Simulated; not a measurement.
# The vacancy V_C in SiC (F-43m) at charge +1, part 2 of 2

One charge state (+1) of a vacancy in SiC (F-43m), run in a cell of 64 host atoms with 1 C taken out.

Plane-wave PAW DFT, r2SCAN; relaxation and single points of a defect supercell at fixed charge in a uniform background.

So far: The starting structure; Relaxation, r2SCAN.

## Step 3: Single point

Level of this step: plane-wave PAW DFT, r2SCAN; single point of a charged defect supercell on the structure relaxed with r2SCAN; PAW set soft_1.

Defect states can disperse in a cell of this size, so the energy is taken again at a 2×2×2 shifted mesh, on the relaxed structure. This run also reports how far each state near the gap is spread, and the spin density at the nuclei.

The sampling is now a 2×2×2 shifted mesh.

Contents of qp1_M3.point/input.yaml:

```yaml
crystal:
  checkpoint: "../qp1_M3.relax.run"
  host: checkpoint
total_charge: 1
basis:
  ecutwfc: 500
  xc_grid: 2
hamiltonian:
  xc: r2scan
  pseudopotentials: { kind: paw, paw: { folder: soft_1 } }
kpoints:
  mp_grid: { grid: [2, 2, 2], shift: [0.5, 0.5, 0.5] }
magnetization:
  spin_polarized: true
  initial_magnetization: 3
  spin_locking: { lock_magnetization: hard }
scf:
  occupations: { method: fermi_dirac, width: 0.01 }
  max_iter: 80
output:
  forces: true
  eigenvalues: true
  charged_corrections:
    epsilon: 7.06
    static_epsilon: 10.43
    defect_position: [0.375, 0.375, 0.375]
  eigenstates: { localisation: true }
  populations: true
  efg: {}
checkpoint:
  read: "../qp1_M3.relax.run"
  write: "../qp1_M3.point.run"
  compress: false
  write_wavefunctions: false
  write_every: 100000
```

Launch:

```console
dft run input.yaml --threads 8 --pin off --max-ram 15073MiB --backend cpu --events-out ev --progress --plain --runs-dir out
```

Numbers of over 12 decimals in the logs are rounded to 6 here.

Log:

```text
[...]
crystal.checkpoint: the structure is that of <dir>, a `relax` run, at its step 8: its result, under r2scan at a charge of 1 e; 63 atoms read, 0 with a starting moment; crystal.structure_sha256 for this input is
[...]
Crystal: 63 atoms, lattice volume = 661.501 Å³
Basis set: ecut = 500 eV, 16831 PW (Γ), exchange–correlation on 128×128×128 points (8 copies of the dense FFT grid, shifted against one another)
Bands: 190, of which v1, the nominal top of the filled ones, is band 126 counted from 1 (125 counted from 0)
Symmetry: 1 space group operations
[...]
k-points: 4 of 8 (time reversal used)
[...]
Stability of the state it starts from, as read at its close in the collinear treatment: not read, because the mixer in use, unlike msr1, does not test its closes by its own steps (another_mixer); its run was given moments
Starting moments: Σ|m| = 3 μB on 63 of 63 sites; this step starts from the density that it was given
[...]
SCF iter   1: F=—  HF=-28274.661257 eV  |F-HF|=—  |Δ(HF+E_count)|=         —  Δρ=1.45e-3 (↑1.30e-3 ↓1.45e-3)  dr2=2.95e-2  dr2_τ=2.16e-4  dr2_m=4.55e-3  M=3.000 μB ∫|m|=3.166 μB  β_m=1.20  ethr=1.18e-5  ⟨swp⟩=12.2  Hψ=11731  notcnv=0  defer=4
[...]
spin=Collinear: Kerker preconditioning applied to the charge; magnetization (m = ρ↑ − ρ↓) channel mixes plain (no charge-response kernel on spin).
SCF iter   2: F=—  HF=-28274.676708 eV  |F-HF|=—  |Δ(HF+E_count)|=   1.55e-2  Δρ=9.13e-4 (↑9.13e-4 ↓8.34e-4)  dr2=2.09e-2  dr2_τ=3.21e-5  dr2_m=2.96e-4  M=3.000 μB ∫|m|=3.157 μB  β_m=1.20  ethr=1.17e-5  ⟨swp⟩=5.2  Hψ=3257  notcnv=0  defer=174  κ⁻¹=1.0e0(r=1)
[...]
SCF iter  14: F=-28274.678632 eV  HF=-28274.678632 eV  |F-HF|=1.23e-8  |Δ(HF+E_count)|=   8.07e-9  Δρ=1.01e-6 (↑1.01e-6 ↓9.79e-7)  dr2=3.20e-8  dr2_τ=6.87e-11  dr2_m=4.04e-10  M=3.000 μB ∫|m|=3.154 μB  ethr=2.54e-11  ⟨swp⟩=3.6  Hψ=3531  notcnv=0
SCF 1 converged in 14 iterations: F = -28274.678632 eV  dr2 = 3.20e-8
[...]
this state was not tested for a lower state beside it, because the mixer in use, unlike msr1, does not test its closes by its own steps (another_mixer; see scf.mixing.algorithm and scf.lower_state_search)
SCF converged after 14 iterations
Magnetization: 3.0000 μB (127.0000 up, 124.0000 down)
Absolute magnetization: 3.1598 μB (∫|ρ↑−ρ↓|, with the PAW one-centre terms)
[...]
Per-site moments (μB) at R_I (Å): [(0.000703941, 0.776532), (0.00224532, 0.773746), (0.00124915, 0.775512), [... 60 left out ...]
Free energy (F): -28274.678632 eV
[...]
Internal energy: -28274.672825 eV  (E = F + TS)
E sigma→0 (E₀):  -28274.675729 eV
Entropy (-TS):   -0.005807 eV (-0.092 meV/atom)
Fermi energy:    9.968226 (↑ 11.227582, ↓ 8.952319) eV
[...]
--- Forces (eV/Å), atoms counted from 1 ---
  atom   1  Si    -0.00292308    -0.02923179    -0.01100368
  atom   2  Si     0.01474693    -0.04845776    -0.11675199
  [... 4 atoms left out ...]
  atom   7  C     -0.06539079     0.11185535     0.00773920
  [... 3 atoms left out ...]
  atom  11  Si    -0.08625904    -0.04349919    -0.05607991
  [... 2 atoms left out ...]
  atom  14  C     -0.05104324    -0.08624464    -0.04193948
  [... 3 atoms left out ...]
  atom  18  Si    -0.18997131     0.04123621     0.14967340
  [... 1 atom left out ...]
  atom  20  C     -0.03017840    -0.06049432    -0.06000309
  [... 1 atom left out ...]
  atom  22  C      0.00113673     0.01421537    -0.02023837
  [... 7 atoms left out ...]
  atom  30  C     -0.10629890     0.02318135     0.06967494
  [... 2 atoms left out ...]
  atom  33  Si     0.10249658     0.14135131    -0.03904067
  [... 2 atoms left out ...]
  atom  36  C      0.00253144    -0.11080759     0.06709927
  [... 19 atoms left out ...]
  atom  56  Si     0.17996633    -0.09931784     0.09384843
  [... 7 atoms left out ...]
  max |Σ_I F_I| component: 2.36e-3 eV/Å
--- PAW observables at the nuclei: V_zz in 10²¹ V/m², potentials from the cell's mean, atoms counted from 1 ---
  [... 12 lines on atoms farther from the defect left out ...]
  atom   7  C  V_zz =    -0.482910   η = 0.5426   by run symmetry: allowed
            electrostatic potential = -418.268341 V   contact ρ = 865.702839 e/Å³   contact ρ_s (e/Å³): all electrons +0.226874, valence +0.271294
  [... 6 lines on atoms farther from the defect left out ...]
  atom  11  Si V_zz =    +1.878193   η = 0.4160   by run symmetry: allowed
[...]
atom  14  C  V_zz =    +0.563295   η = 0.1683   by run symmetry: allowed
[...]
atom  18  Si V_zz =    +3.663424   η = 0.4186   by run symmetry: allowed
[...]
atom  20  C  V_zz =    +0.982845   η = 0.3078   by run symmetry: allowed
[...]
atom  22  C  V_zz =    +0.577480   η = 0.2991   by run symmetry: allowed
[...]
atom  30  C  V_zz =    -0.452422   η = 0.7446   by run symmetry: allowed
[...]
atom  33  Si V_zz =    +3.509016   η = 0.5070   by run symmetry: allowed
[...]
atom  36  C  V_zz =    +0.973361   η = 0.2829   by run symmetry: allowed
[...]
atom  56  Si V_zz =    +1.461077   η = 0.3600   by run symmetry: allowed
[...]
--- Charged-cell corrections in eV (Makov–Payne, q = +1.000 e, ε = 7.060 of the electrons, 10.430 with the ions) ---
[...]
E_corr1          = +0.332082  (monopole, q²α_M/2εL)
  F Makov-Payne    = n/a  (the rows are of the electrons' constant alone; dft place-levels tells what screens the charge)
[...]
--- Band table (eV; the first three rows and the last of 8) ---
[...]
[... further k-points left out ...]
--- Löwdin populations: 63 sites ---
  site symbol       q [e]    m [muB]
     0     Si      2.9361    -0.0026
     1     Si      2.9319    -0.0033
  [... 4 atoms left out ...]
     6      C      4.9376     0.0724
  [... 3 atoms left out ...]
    10     Si      3.2683     0.4565
  [... 2 atoms left out ...]
    13      C      4.9287     0.0432
  [... 3 atoms left out ...]
    17     Si      3.2147     0.1533
  [... 1 atom left out ...]
    19      C      4.9105     0.0544
  [... 1 atom left out ...]
    21      C      4.9356     0.0661
  [... 7 atoms left out ...]
    29      C      4.9312     0.0551
  [... 2 atoms left out ...]
    32     Si      3.2120     0.2106
  [... 2 atoms left out ...]
    35      C      4.9103     0.0473
  [... 19 atoms left out ...]
    55     Si      3.2826     0.4772
  [... 7 atoms left out ...]
  spilling = 0.010198 (of n_electrons = 251.000000)
```

The job ended after 2.8 min (8 threads of Arm Neoverse N1, shared host; peak memory 5.7 GiB).

Under r2SCAN at a 2×2×2 shifted mesh the largest force component on this structure is 0.19 eV/Å, so it isn't at rest in these settings.

States next to the filling edge at the first k-point, on the run's own zero (eigenstates.tsv). The participation number counts the atoms that a state is spread over, of 63; bands count from 0.

```csv
spin,band,energy (eV),occupation,participation,largest share on,share
down,118,8.233,1.00,42.8,C60,0.04
down,119,8.423,1.00,34.4,Si18,0.08
down,120,8.477,1.00,33.2,C63,0.09
down,121,8.537,1.00,35.0,C63,0.08
down,122,8.674,1.00,43.1,C23,0.04
down,123,8.921,0.96,42.5,C23,0.04
down,124,9.019,0.00,41.4,C15,0.05
down,125,11.558,0.00,14.6,Si56,0.21
down,126,11.850,0.00,37.7,Si11,0.10
down,127,11.903,0.00,46.0,Si18,0.06
down,128,12.185,0.00,27.2,Si11,0.13
up,121,8.430,1.00,31.9,C63,0.10
up,122,8.593,1.00,43.3,C23,0.03
up,123,8.858,1.00,42.2,C23,0.05
up,124,8.886,1.00,40.8,C15,0.05
up,125,10.497,1.00,8.9,Si56,0.28
up,126,10.874,1.00,9.7,Si11,0.26
up,127,11.712,0.00,20.9,Si18,0.14
up,128,11.886,0.00,57.0,Si11,0.04
up,129,12.049,0.00,39.3,Si18,0.09
up,130,12.157,0.00,57.7,Si33,0.03
up,131,13.233,0.00,57.0,Si18,0.03
```

Löwdin populations of the atoms near the centre, and their excess over far atoms of the same element, which can also hold differences between inequivalent host sites (the log counts sites from 0):

```csv
atom,distance from the centre (Å),electrons,excess
Si18,1.77,3.215,0.278
Si33,1.82,3.212,0.275
Si56,1.92,3.283,0.345
Si11,1.92,3.268,0.331
C20,3.00,4.910,-0.041
C36,3.00,4.910,-0.041
C22,3.06,4.936,-0.016
C14,3.08,4.929,-0.023
```

The largest moments in the atoms' spheres: Si56 0.10, Si11 0.10, C6 0.06, C45 0.05, Si33 0.05, C5 0.05 μB.

Contact couplings A = (2/3) μ0 ge μB gN μN ρs / (2S h), for each element's most abundant magnetic isotope:

```csv
atom,isotope,distance from the centre (Å),contact spin density (e/Å³),A (MHz)
Si56,29Si,1.92,3.50,-153.6
Si11,29Si,1.92,3.33,-146.0
Si33,29Si,1.82,1.60,-70.2
Si18,29Si,1.77,1.03,-45.3
C6,13C,3.09,0.275,15.3
C37,13C,3.11,0.241,13.4
C5,13C,3.11,0.239,13.3
C47,13C,6.15,0.232,12.9
C52,13C,3.10,0.228,12.6
C7,13C,3.09,0.227,12.6
```

From the caveats of place-levels on the r2SCAN run of this state at a 2×2×2 shifted mesh, each cut to its opening words:

- charge +1 (3 μB): it parts from the run at its places by a charge that spreads by about 3.4 Å along one vector (1.5 Å or more is wide), by its potential at epsilon 7.06, taken [...]
- charge +1 (3 μB): the host's ions (past the first shell or, of a walk that freed a part, those that it held) aren't shown at rest: they stand up to 0.082 Å off their sites, 0.11 [...]
- charge +1 (3 μB): its moments are held at its close (magnetization.spin_locking), by a field of 1.016 eV a Bohr magneton, and its energy and levels are of the state that this [...]
- charge +1 (3 μB): flagged: stability check not made

## Step 4: Outcome

```json
{
 "charge": "+1",
 "total moment": "3.00 μB, locked in the input",
 "energy over the lowest state of this charge, uncorrected": "2.15 eV",
 "energy gained in the first finished relaxation of this state as set up": "2.17 eV, from the randomly displaced start",
 "largest displacement from the ideal sites": "0.15 Å",
 "atoms nearest to the centre": "Si 1.77, Si 1.82, Si 1.92, Si 1.92, C 3.00, C 3.00, C 3.06 Å",
 "correction by place-levels, image charge and alignment (r2SCAN)": "-0.04 eV",
 "states at the filling edge": "filled in part"
}
```

**Reading.** At charge +1 the cell relaxes by 2.17 eV from its start (a figure that depends in part on that start) in its first finished relaxation; after the last one (r2SCAN) atoms stand up to 0.15 Å from the ideal sites. place-levels (r2SCAN) holds charge +1 at 1 μB (lowest) and 3 μB (2.08 eV over the lowest), and puts (+2/+1) at 1.38 eV and (+1/0) at 1.51 eV above the valence top, with a gap of 1.69 eV. Another run of this charge, with another spin or start, lies 2.15 eV lower under r2SCAN at a 2×2×2 shifted mesh, so this is not the ground state. The energy fell by 2.173 eV from the randomly displaced start; against the sites as typed, Si18 ends farthest off, by 0.15 Å, once the mean shift is taken out. Under r2SCAN at a 2×2×2 shifted mesh, some levels at the filling edge are filled in part, under a smearing of 0.01 eV. Limits: the images are only 8.7 Å apart; r2SCAN makes the gap too small and tends to spread out bound carriers; force components of up to 0.19 eV/Å remain in a run at the final settings.

[Logs are printed without paths, hosts, clocks, repeated set-up lines and the standing remarks that a program may print on its own settings, such as how far it seeks lower states.]

[Hosts, paths, dates, database ids (printed as entryN), source tags and the programs' standing remarks are cut or masked in the printed files.]

[A defect's name tells the site on which it was built; relaxed atoms can leave that site.]

[For some hosts the program warned that the k-mesh of the response run may be too coarse for force constants and the static dielectric constant; such warnings are not shown here.]
